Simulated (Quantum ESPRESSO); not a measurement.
# Energy-loss spectra of BP at finite momentum, part 2 of 2

What would EELS show for BP at finite q?

Quantum ESPRESSO 7.5; DFT, PBE, plane waves with norm-conserving potentials (PseudoDojo), scalar-relativistic, Liouville-Lanczos linear response at finite momentum transfer.

So far. Step 2 (Ground state): There is a gap, 1.28 eV on this mesh (points off the mesh can give less).

## 4. Loss function, TDDFT (continued)

|q| = 0.30 Å⁻¹. The momentum lies along (1.00, 0.00, 0.00); sum at mesh points, not converged in k. The loss function −Im 1/ε(q,E), q = 0.30 Å⁻¹ by energy loss; read off at these points:

| energy loss (eV) | loss function −Im 1/ε(q,E), q = 0.30 Å⁻¹ |
| --- | --- |
| 0.0 | 0 |
| 1.0 | 0.00148 |
| 2.0 | 0.00305 |
| 3.0 | 0.00484 |
| 4.0 | 0.00711 |
| 5.0 | 0.0106 |
| 6.0 | 0.0200 |
| 7.0 | 0.0626 |
| 8.0 | 0.0923 |
| 9.0 | 0.117 |
| 10.0 | 0.145 |
| 11.0 | 0.181 |
| 12.0 | 0.230 |
| 13.0 | 0.300 |
| 14.0 | 0.400 |
| 15.0 | 0.537 |
| 16.0 | 0.715 |
| 17.0 | 0.921 |
| 18.0 | 1.15 |
| 19.0 | 1.42 |
| 20.0 | 1.83 |
| 21.0 | 2.54 |
| 22.0 | 3.66 |
| 22.9 | 4.35 |
| 23.0 | 4.34 |
| 24.0 | 3.24 |
| 25.0 | 1.86 |
| 26.0 | 1.08 |
| 27.0 | 0.684 |
| 28.0 | 0.472 |
| 29.0 | 0.350 |
| 30.0 | 0.275 |
| 31.0 | 0.227 |
| 32.0 | 0.194 |
| 33.0 | 0.171 |
| 34.0 | 0.155 |
| 35.0 | 0.143 |
| 36.0 | 0.132 |
| 37.0 | 0.122 |
| 38.0 | 0.112 |
| 39.0 | 0.102 |
| 40.0 | 0.0908 |

The loss function −Im 1/ε(q,E), q = 0.30 Å⁻¹ has its highest peak at 22.9 eV.

## 5. Loss function, RPA

Contents of eels.in:

```
&lr_input
  prefix = 'x'
  outdir = './tmp'
  restart = .false.
/
&lr_control
  calculator = 'lanczos'
  itermax = 300
  q1 = 0.15321
  q2 = 0.0
  q3 = 0.0
  approximation = 'RPA_with_CLFE'
  pseudo_hermitian = .true.
/
```

Contents of spectrum.in:

```
&lr_input
  prefix = 'x'
  outdir = './tmp'
  eels = .true.
  itermax0 = 300
  itermax = 20000
  extrapolation = 'osc'
  epsil = 0.02205
  units = 1
  start = 0.0
  end = 40
  increment = 0.08
/
```

Launch:

```sh
mpirun -n 4 turbo_eels.x -nk 4 -in eels.in
turbo_spectrum.x -in spectrum.in
```

What it wrote:

```text
[banner, memory and clock lines left out]

     IMPORTANT: XC functional enforced from input :
     Exchange-correlation= PBE
                           (   1   4   3   4   0   0   0)
     Any further DFT definition will be discarded

     G-vector sticks info

     I. Timrov, N. Vast, R. Gebauer, and S. Baroni,
     Electron energy loss and inelastic x-ray scattering cross sections
     from time-dependent density-functional perturbation theory
     Phys. Rev. B 88, 064301 (2013); ibid. 91, 139901 (2015).

     I. Timrov, N. Vast, R. Gebauer, and S. Baroni,
[...]
Lanczos iteration:    299
     alpha(00000299)=  0.000000
     beta (00000299)= 34.634677
     gamma(00000299)= 34.634677
     z1=       1  0.000000000000000E+00  0.000000000000000E+00

     Lanczos iteration:    300
     alpha(00000300)=  0.000000
     beta (00000300)= 35.186165
     gamma(00000300)= 35.186165
     z1=       1 -0.188735234053760E-02  0.196059328169164E-14
     End of Lanczos iterations

     Finished linear response calculation...

                                        0.00s GPU  (     150 calls)
                                        0.00s GPU  (    6150 calls)

     US routines

     EELS routines
                                        0.00s GPU  (     150 calls)
```

The job ended after 73 s (4 MPI ranks of Arm Neoverse V2, shared host; peak memory 0.1 GiB).

This step gave:

| Quantity | Value |
| --- | --- |
| f-sum rule violated by | 17.05 % |
| centre of weight of the strongest loss peak in the window | 22.95 eV |

|q| = 0.30 Å⁻¹. The momentum lies along (1.00, 0.00, 0.00); sum at mesh points, not converged in k. Loss function −Im 1/ε(q,E), q = 0.30 Å⁻¹ against energy loss; read off at these points:

| energy loss (eV) | loss function −Im 1/ε(q,E), q = 0.30 Å⁻¹ |
| --- | --- |
| 0.0 | 0 |
| 1.0 | 0.00147 |
| 2.0 | 0.00305 |
| 3.0 | 0.00485 |
| 4.0 | 0.00713 |
| 5.0 | 0.0106 |
| 6.0 | 0.0205 |
| 7.0 | 0.0633 |
| 8.0 | 0.0948 |
| 9.0 | 0.122 |
| 10.0 | 0.152 |
| 11.0 | 0.189 |
| 12.0 | 0.239 |
| 13.0 | 0.309 |
| 14.0 | 0.408 |
| 15.0 | 0.547 |
| 16.0 | 0.733 |
| 17.0 | 0.961 |
| 18.0 | 1.22 |
| 19.0 | 1.49 |
| 20.0 | 1.84 |
| 21.0 | 2.33 |
| 22.0 | 3.04 |
| 23.0 | 3.64 |
| 23.2 | 3.67 |
| 24.0 | 3.28 |
| 25.0 | 2.17 |
| 26.0 | 1.30 |
| 27.0 | 0.811 |
| 28.0 | 0.540 |
| 29.0 | 0.385 |
| 30.0 | 0.292 |
| 31.0 | 0.234 |
| 32.0 | 0.196 |
| 33.0 | 0.171 |
| 34.0 | 0.154 |
| 35.0 | 0.143 |
| 36.0 | 0.135 |
| 37.0 | 0.127 |
| 38.0 | 0.119 |
| 39.0 | 0.109 |
| 40.0 | 0.0987 |

The centre of weight of the strongest loss peak goes from 22.8 to 23.0 eV, at about the same cost.

## 6. Results

| Item | Value |
| --- | --- |
| centre of weight of the strongest loss peak in the window (loss function, TDDFT, q = 0.30 per Å) | 22.8 eV |
| centre of weight of the strongest loss peak in the window (loss function, RPA, q = 0.30 per Å) | 23.0 eV |

The centre of weight of the loss peak changes by under 1 % in “loss function, RPA”. At q = 0.30 Å⁻¹ the loss function has distinct maxima near 22.9 eV. Heights and fine structure depend on the k-mesh and the broadening typed, and on the length of the Lanczos chain. The window ends at 40 eV, and stronger loss can lie above it. Excitons are missing, and the PBE gap shifts the onset of loss.

[Machine, clock, banner and «Message from routine» lines are left out of the logs.]

[Logs are printed without paths, hosts, clocks, repeated set-up lines and the standing remarks that a program may print on its own settings, such as how far it seeks lower states.]

[Hosts, paths, dates, database ids (printed as entryN), source tags and the programs' standing remarks are cut or masked in the printed files.]
